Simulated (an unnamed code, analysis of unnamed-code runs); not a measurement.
## V_Br (+1) in a 54-atom cell of LiBr (Fm-3m)

One charge state (+1) of a vacancy in LiBr (Fm-3m), run in a cell of 54 host atoms with 1 Br taken out.

Program: the unnamed code. Level of theory: plane-wave PAW DFT, PBE; relaxation and single points of a defect supercell at fixed charge in a uniform background. Results are calculated unless marked as measured.

### Step 1. The structure

The cell holds 53 atoms: 27 Li and 26 Br. Its edges and angles: a = 11.686 Å, b = 11.686 Å, c = 11.686 Å, α = 60.0°, β = 60.0°, γ = 60.0°. It derives from LiBr (space group Fm-3m). Nearest the centre at fractional (0.500, 0.500, 0.500): Li46 at 2.75 Å, Li50 at 2.75 Å, Li34 at 2.75 Å, Li28 at 2.75 Å, Li44 at 2.75 Å, Li32 at 2.75 Å, Br26 at 3.90 Å, Br24 at 3.90 Å. The cell carries charge +1.

Known beforehand: the electronic dielectric constant, 3.56, and the static one, 12.63, from a response run on this crystal (DFPT, PBEsol) at that run's own cell.

The cell's shortest repeat is 11.7 Å.

### Step 2. Geometry, PBE

Each atom starts 0.05 Å or so off its site in a random direction: a symmetric start keeps its symmetry, and would miss off-centre moves and Jahn–Teller distortions. Forces are taken at the zone centre alone. The cell holds 1 electron fewer than the neutral one, with a uniform background that keeps it neutral on the whole.

qp1.relax_smeared/input.yaml

```yaml
crystal:
  lattice:
    - [0.0, 8.26332067, 8.26332067]
    - [8.26332067, 0.0, 8.26332067]
    - [8.26332067, 8.26332067, 0.0]
  atoms:
    - { symbol: Li, position: [0.0, 0.0, 0.0] }
    - { symbol: Br, position: [0.16666667, 0.16666667, 0.16666667] }
    - { symbol: Li, position: [0.0, 0.0, 0.33333333] }
    - { symbol: Br, position: [0.16666667, 0.16666667, 0.5] }
    - { symbol: Li, position: [0.0, 0.0, 0.66666667] }
    - { symbol: Br, position: [0.16666667, 0.16666667, 0.83333333] }
    - { symbol: Li, position: [0.0, 0.33333333, 0.0] }
    - { symbol: Br, position: [0.16666667, 0.5, 0.16666667] }
    - { symbol: Li, position: [0.0, 0.33333333, 0.33333333] }
    - { symbol: Br, position: [0.16666667, 0.5, 0.5] }
    - { symbol: Li, position: [0.0, 0.33333333, 0.66666667] }
    - { symbol: Br, position: [0.16666667, 0.5, 0.83333333] }
    - { symbol: Li, position: [0.0, 0.66666667, 0.0] }
    - { symbol: Br, position: [0.16666667, 0.83333333, 0.16666667] }
    - { symbol: Li, position: [0.0, 0.66666667, 0.33333333] }
    - { symbol: Br, position: [0.16666667, 0.83333333, 0.5] }
    - { symbol: Li, position: [0.0, 0.66666667, 0.66666667] }
    - { symbol: Br, position: [0.16666667, 0.83333333, 0.83333333] }
    - { symbol: Li, position: [0.33333333, 0.0, 0.0] }
    - { symbol: Br, position: [0.5, 0.16666667, 0.16666667] }
    - { symbol: Li, position: [0.33333333, 0.0, 0.33333333] }
    - { symbol: Br, position: [0.5, 0.16666667, 0.5] }
    - { symbol: Li, position: [0.33333333, 0.0, 0.66666667] }
    - { symbol: Br, position: [0.5, 0.16666667, 0.83333333] }
    - { symbol: Li, position: [0.33333333, 0.33333333, 0.0] }
    - { symbol: Br, position: [0.5, 0.5, 0.16666667] }
    - { symbol: Li, position: [0.33333333, 0.33333333, 0.33333333] }
    - { symbol: Li, position: [0.33333333, 0.33333333, 0.66666667] }
    - { symbol: Br, position: [0.5, 0.5, 0.83333333] }
    - { symbol: Li, position: [0.33333333, 0.66666667, 0.0] }
    - { symbol: Br, position: [0.5, 0.83333333, 0.16666667] }
    - { symbol: Li, position: [0.33333333, 0.66666667, 0.33333333] }
    - { symbol: Br, position: [0.5, 0.83333333, 0.5] }
    - { symbol: Li, position: [0.33333333, 0.66666667, 0.66666667] }
    - { symbol: Br, position: [0.5, 0.83333333, 0.83333333] }
    - { symbol: Li, position: [0.66666667, 0.0, 0.0] }
    - { symbol: Br, position: [0.83333333, 0.16666667, 0.16666667] }
    - { symbol: Li, position: [0.66666667, 0.0, 0.33333333] }
    - { symbol: Br, position: [0.83333333, 0.16666667, 0.5] }
    - { symbol: Li, position: [0.66666667, 0.0, 0.66666667] }
    - { symbol: Br, position: [0.83333333, 0.16666667, 0.83333333] }
    - { symbol: Li, position: [0.66666667, 0.33333333, 0.0] }
    - { symbol: Br, position: [0.83333333, 0.5, 0.16666667] }
    - { symbol: Li, position: [0.66666667, 0.33333333, 0.33333333] }
    - { symbol: Br, position: [0.83333333, 0.5, 0.5] }
    - { symbol: Li, position: [0.66666667, 0.33333333, 0.66666667] }
    - { symbol: Br, position: [0.83333333, 0.5, 0.83333333] }
    - { symbol: Li, position: [0.66666667, 0.66666667, 0.0] }
    - { symbol: Br, position: [0.83333333, 0.83333333, 0.16666667] }
    - { symbol: Li, position: [0.66666667, 0.66666667, 0.33333333] }
    - { symbol: Br, position: [0.83333333, 0.83333333, 0.5] }
    - { symbol: Li, position: [0.66666667, 0.66666667, 0.66666667] }
    - { symbol: Br, position: [0.83333333, 0.83333333, 0.83333333] }
  host:
    repeats: [3, 3, 3]
    atoms:
      - { symbol: Li, position: [0.0, 0.0, 0.0] }
      - { symbol: Br, position: [0.5, 0.5, 0.5] }
total_charge: 1
basis:
  ecutwfc: 420
  xc_grid: 2
hamiltonian:
  xc: pbe
kpoints:
  mp_grid: { grid: [1, 1, 1] }
scf:
  occupations: { method: fermi_dirac, width: 0.01 }
  max_iter: 100
output:
  forces: true
  charged_corrections:
    epsilon: 3.56
    static_epsilon: 12.63
    defect_position: [0.5, 0.5, 0.5]
relax:
  f_tol: 0.01
  max_steps: 80
  random_displacement: { amplitude: 0.05, seed: 4676 }
checkpoint:
  write: "../qp1.relax_smeared.run"
  compress: false
  write_wavefunctions: true
  write_every: 100000
```

Started as:

```
$ dft run input.yaml --threads 4 --pin off --max-ram 7536MiB --backend cpu --events-out ev --progress --plain --runs-dir out
```

Numbers of over 12 decimals in the logs are rounded to 6 here.

The program printed:

```text
[... repeated set-up lines and file paths are left out, and long positions are rounded to six places ...]
Engine: dft, x86_64-unknown-linux-gnu
Pseudopotentials: kind: paw
Pseudopotential: Li, paw, valence charge 3, recommended cutoff 420 eV (normal), Li.paw
Pseudopotential: Br, paw, valence charge 7, recommended cutoff 420 eV (normal), Br.paw
Functional definition: PBE
  parameter kappa = 0.804
  parameter beta = 0.066725
  exchange = pbe_x(kappa = kappa, mu = beta*pi^2/3)
  correlation = pbe_c(beta = beta)
Crystal: 53 atoms, lattice volume = 1128.480 Å³
Basis set: ecut = 420 eV, 22123 PW (Γ), exchange–correlation on 160×160×160 points (8 copies of the dense FFT grid, shifted against one another)
Bands: 184, of which v1, the nominal top of the filled ones, is band 131 counted from 1 (130 counted from 0)
Symmetry: 1 space group operations
k-points: 1
Non-local potential: Li, projectors of the file, l = 0: 3, l = 1: 2, l = 2: 1
Non-local potential: Br, projectors of the file, l = 0: 2, l = 1: 2, l = 2: 2
PAW form: soft (Blöchl's): semilocal exchange-correlation on the pseudo side does not see the compensation charge
PAW one-centre angular grid: Li, 110 points (default); XC on 64 Gauss nodes
PAW one-centre angular grid: Br, 110 points (default); XC on 64 Gauss nodes
Initial density: superposition of atomic densities (neutral atoms scaled as one to the charged cell's electrons: chi_scale 0, normalization atom), corrected by the library's trained network
Initial wavefunctions: pseudopotential atomic-orbital guess
Functional: x = pbe(κ = 0.804, μ = 0.219515), c = pbe(β = 0.066725)
SCF iter   1: F=—  HF=-77972.096922 eV  |F-HF|=—  |Δ(HF+E_count)|=         —  Δρ=3.06e-3  dr2=3.52e-1  ethr=1.77e-3  ⟨swp⟩=11.0  Hψ=880  notcnv=0  defer=29
preconditioner: auto → Resta (q_TF=auto, 2.139 Å⁻¹)  ε∞=2.9  [insulator: Δε(μ)=3.272 eV  Ē_g=11.707 eV  σ=0.010 eV  W_gap=1.00  n_scr=168 (ndim 8)  ℏωp=15.9 eV  f_vac=0.002  D(μ)=0.00/eV (n_scr^D=0)  ε∞_Penn≈2.9]
SCF iter   2: F=—  HF=-77972.022889 eV  |F-HF|=—  |Δ(HF+E_count)|=   7.40e-2  Δρ=1.44e-3  dr2=8.64e-2  ethr=1.34e-4  ⟨swp⟩=3.0  Hψ=264  notcnv=0  defer=44
SCF iter   3: F=—  HF=-77972.017495 eV  |F-HF|=—  |Δ(HF+E_count)|=   5.39e-3  Δρ=4.56e-4  dr2=1.03e-2  ethr=3.30e-5  ⟨swp⟩=4.0  Hψ=235  notcnv=0  defer=44
SCF iter   4: F=—  HF=-77972.027719 eV  |F-HF|=—  |Δ(HF+E_count)|=   1.02e-2  Δρ=1.13e-4  dr2=4.22e-4  ethr=3.94e-6  ⟨swp⟩=4.0  Hψ=245  notcnv=0  defer=44
SCF iter   5: F=—  HF=-77972.029883 eV  |F-HF|=—  |Δ(HF+E_count)|=   2.16e-3  Δρ=3.95e-5  dr2=3.69e-5  ethr=1.61e-7  ⟨swp⟩=3.0  Hψ=271  notcnv=0  defer=44
SCF iter   6: F=-77972.029952 eV  HF=-77972.029950 eV  |F-HF|=2.18e-6  |Δ(HF+E_count)|=   6.64e-5  Δρ=8.41e-6  dr2=1.67e-6  ethr=9.54e-10  ⟨swp⟩=3.0  Hψ=643  notcnv=0
SCF 1 converged in 6 iterations: F = -77972.029952 eV  dr2 = 1.67e-6
  greatest PAW one-centre occupation: 1.000 electrons in one spin orbital (limit 2), on the Li atom at site 31 (counted from 0), in its partial waves of l = 0
relax step   1: F+E_penalty+E_count = -77972.02995204 eV  Δ(F+E_penalty+E_count) = +0.000e0 eV  max|allowed force component| = 7.481e-1 eV/Å  Δτ_max = 0.0000 Å  (6 SCF iters, dr2 threshold 2.50e-6 eV, accepted)
[... the SCF cycles and remarks between the steps are left out from here to the last step ...]
relax step   2: F+E_penalty+E_count = -77972.79654441 eV  Δ(F+E_penalty+E_count) = -7.666e-1 eV  max|allowed force component| = 2.424e-1 eV/Å  Δτ_max = 0.1950 Å  (6 SCF iters, dr2 threshold 3.50e-5 eV, accepted)
relax step   3: F+E_penalty+E_count = -77972.93183550 eV  Δ(F+E_penalty+E_count) = -1.353e-1 eV  max|allowed force component| = 2.872e-2 eV/Å  Δτ_max = 0.1527 Å  (5 SCF iters, dr2 threshold 3.67e-6 eV, accepted)
SCF iter   1: F=—  HF=-77972.932419 eV  |F-HF|=—  |Δ(HF+E_count)|=         —  Δρ=5.10e-4  dr2=2.43e-3  ethr=9.21e-6  ⟨swp⟩=5.0  Hψ=466  notcnv=0  defer=44
SCF iter   2: F=—  HF=-77972.932404 eV  |F-HF|=—  |Δ(HF+E_count)|=   1.55e-5  Δρ=2.64e-4  dr2=5.69e-4  ethr=9.27e-7  ⟨swp⟩=2.0  Hψ=214  notcnv=0  defer=44
SCF iter   3: F=—  HF=-77972.932452 eV  |F-HF|=—  |Δ(HF+E_count)|=   4.83e-5  Δρ=3.39e-5  dr2=1.53e-5  ethr=2.17e-7  ⟨swp⟩=2.0  Hψ=220  notcnv=0  defer=44
SCF iter   4: F=—  HF=-77972.933208 eV  |F-HF|=—  |Δ(HF+E_count)|=   7.56e-4  Δρ=7.13e-6  dr2=6.72e-7  ethr=5.84e-9  ⟨swp⟩=2.0  Hψ=260  notcnv=0  defer=44
SCF iter   5: F=-77972.933208 eV  HF=-77972.933208 eV  |F-HF|=4.04e-8  |Δ(HF+E_count)|=   3.63e-7  Δρ=1.66e-6  dr2=7.06e-8  ethr=3.82e-11  ⟨swp⟩=5.0  Hψ=595  notcnv=0
SCF 4 converged in 5 iterations: F = -77972.933208 eV  dr2 = 7.06e-8
relax step   4: F+E_penalty+E_count = -77972.93320844 eV  Δ(F+E_penalty+E_count) = -1.373e-3 eV  max|allowed force component| = 2.118e-3 eV/Å  Δτ_max = 0.0157 Å  (5 SCF iters, accepted)
NSCF: frozen V_eff on 1 k-points
the band table was solved once a step of the walk had ended and its energy, with any forces and stress, was formed, with the checks that follow a solve (1076 applications of the Hamiltonian). They found nothing against the state; [...]
SCF converged after 5 iterations
Free energy (F): -77972.933208 eV
Harris-Foulkes:  -77972.933208 eV  (|F-HF|=4.04e-8)
Internal energy: -77972.933208 eV  (E = F + TS)
E sigma→0 (E₀):  -77972.933208 eV
Fermi energy:    4.042029 eV
--- Per-component energies (eV) ---
  E_band       = -2792.870156
  E_kinetic    = 4067.737802
  E_local      = -8746.426365  (includes V_loc(G=0)·N_el)
  E_nonlocal   = 929.877199
  E_hartree    = 2342.321985
  E_xc         = -7180.887820
  E_vxc        = -3083.897956  (∫ρ·V_xc dr)
  E_paw        = -58978.310598  (= ΣΔE_a)
  E_vpaw       = -644.808344  (= ΣTr[D̂ρ^β])
  E_aug_tail   = 0.000131  (compensation charges beyond the density's cutoff)
  E_ewald      = -10407.245543
  E_smearing   = -0.000000  (= −TS)
  E_closure    = -0.000000  (closes the sum)
  E_deformation_potential = 10.277378  (in the stress; not in F)
  Σ components = -77972.933208   (vs F -77972.933208, Δ=0.00e0)
--- Forces (eV/Å), atoms counted from 1 ---
  atom   1  Li    -0.00013537    -0.00017950    -0.00022750
  atom   2  Br     0.00015885    -0.00031365    -0.00042499
  [... 9 atoms left out ...]
  atom  12  Br     0.00052297     0.00009348    -0.00031306
  [... 3 atoms left out ...]
  atom  16  Br     0.00028778    -0.00004905     0.00004459
  [... 11 atoms left out ...]
  atom  28  Li    -0.00032845     0.00088032     0.00034813
  atom  29  Br     0.00031012     0.00013899    -0.00012245
  [... 1 atom left out ...]
  atom  31  Br     0.00023722    -0.00022004    -0.00050339
  atom  32  Li    -0.00064943     0.00060877     0.00006175
  [... 1 atom left out ...]
  atom  34  Li    -0.00028729    -0.00043774     0.00027133
  [... 9 atoms left out ...]
  atom  44  Li     0.00073274     0.00018072     0.00049623
  [... 1 atom left out ...]
  atom  46  Li    -0.00010114    -0.00014006     0.00058023
  [... 3 atoms left out ...]
  atom  50  Li    -0.00013671     0.00081761    -0.00075018
  [... 3 atoms left out ...]
  max |Σ_I F_I| component: 8.25e-6 eV/Å
--- Charged-cell corrections in eV (Makov–Payne, q = +1.000 e, ε = 12.630) ---
  F (periodic)     = -77972.933208  (uncorrected; the corrections below are reported, never added to it)
  E_corr1          = +0.158147  (monopole, q²α_M/2εL)
  F Makov-Payne    = -77972.775062  (F + E_corr1; no measured alignment; for a localised charge, not one spread in a band: unchecked)
  no potential alignment in this run, which stands beside a crystal: run the host's input off dft write-host-input, and read the two finished runs by dft place-levels (neither reads a slab, a wire or a sheet, whose cell leaves a vacuum)
--- Band table (eV) ---
  k-point 0: bands = ["-42.6329", "-42.6327", "-42.6326", "-42.6325", [... 176 left out ...] "10.5811", "10.6541", "10.6968", "10.6972"]
--- Relaxed structure (4 steps of the walk, 4 accepted, 0 SCFs on fresh bases) ---
  F+E_penalty+E_count = -77972.93320844 eV   max|allowed force component| = 2.118e-3 eV/Å
  atoms:
    - { symbol: Li, position: [0.000544, -0.000469, -9.192574086274832e-6] }
    - { symbol: Br, position: [0.166960, 0.165874, 0.166355] }
    [... 9 atoms left out ...]
    - { symbol: Br, position: [0.173642, 0.499505, 0.826863] }
    [... 3 atoms left out ...]
    - { symbol: Br, position: [0.173599, 0.826421, 0.499976] }
    [... 11 atoms left out ...]
    - { symbol: Li, position: [0.315230, 0.314461, 0.685068] }
    - { symbol: Br, position: [0.500516, 0.499498, 0.827028] }
    [... 1 atom left out ...]
    - { symbol: Br, position: [0.500579, 0.826545, 0.172974] }
    - { symbol: Li, position: [0.315268, 0.684736, 0.314947] }
    [... 1 atom left out ...]
    - { symbol: Li, position: [0.315409, 0.684592, 0.685236] }
    [... 9 atoms left out ...]
    - { symbol: Li, position: [0.685650, 0.314306, 0.314848] }
    [... 1 atom left out ...]
    - { symbol: Li, position: [0.685534, 0.314331, 0.685225] }
    [... 3 atoms left out ...]
    - { symbol: Li, position: [0.685594, 0.684823, 0.314697] }
    [... 3 atoms left out ...]
```

Wall time 5.5 s (4 threads of AMD EPYC 9R45, shared host); peak memory 1.2 GiB; 19 s of CPU time.

Step by step:

```csv
step,energy less that of the first step (eV),largest force component (eV/Å)
1,0.0000,0.7481
2,-0.7666,0.2424
3,-0.9019,0.0287
4,-0.9033,0.0021
```

The atoms that moved most (Å, from the sites as typed, ahead of the random displacement, the mean shift of all atoms taken out):

```csv
atom,dx,dy,dz,length
Li50,0.000,-0.002,0.306,0.306
Li44,-0.306,0.000,0.000,0.306
Li28,0.000,-0.002,-0.306,0.306
Li34,0.305,0.001,0.000,0.305
Li32,0.001,-0.305,0.000,0.305
Li46,0.000,0.305,-0.001,0.305
Br26,0.054,0.055,0.000,0.077
Br45,0.000,-0.054,-0.053,0.076
```

The largest force component ends at 0.0021 eV/Å, within the tolerance of 0.01 eV/Å. The energy fell by 0.90 eV, counted from the randomly displaced start.

Neighbours of the ideal centre at the end:

```csv
atom,distance (Å)
Li32,3.056
Li34,3.056
Li28,3.060
Li50,3.061
Li46,3.064
Li44,3.064
Br16,3.814
Br12,3.817
Br33,3.818
Br26,3.818
Br10,3.819
Br31,3.819
Br29,3.822
Br45,3.822
Br24,3.823
Br22,3.825
```

[end of part 1 of 2]

[Logs are printed without paths, hosts, clocks, repeated set-up lines and the standing remarks that a program may print on its own settings, such as how far it seeks lower states.]

[Hosts, paths, dates, database ids (printed as entryN), source tags and the programs' standing remarks are cut or masked in the printed files.]

[A defect's name tells the site on which it was built; relaxed atoms can leave that site.]

[For some hosts the program warned that the k-mesh of the response run may be too coarse for force constants and the static dielectric constant; such warnings are not shown here.]
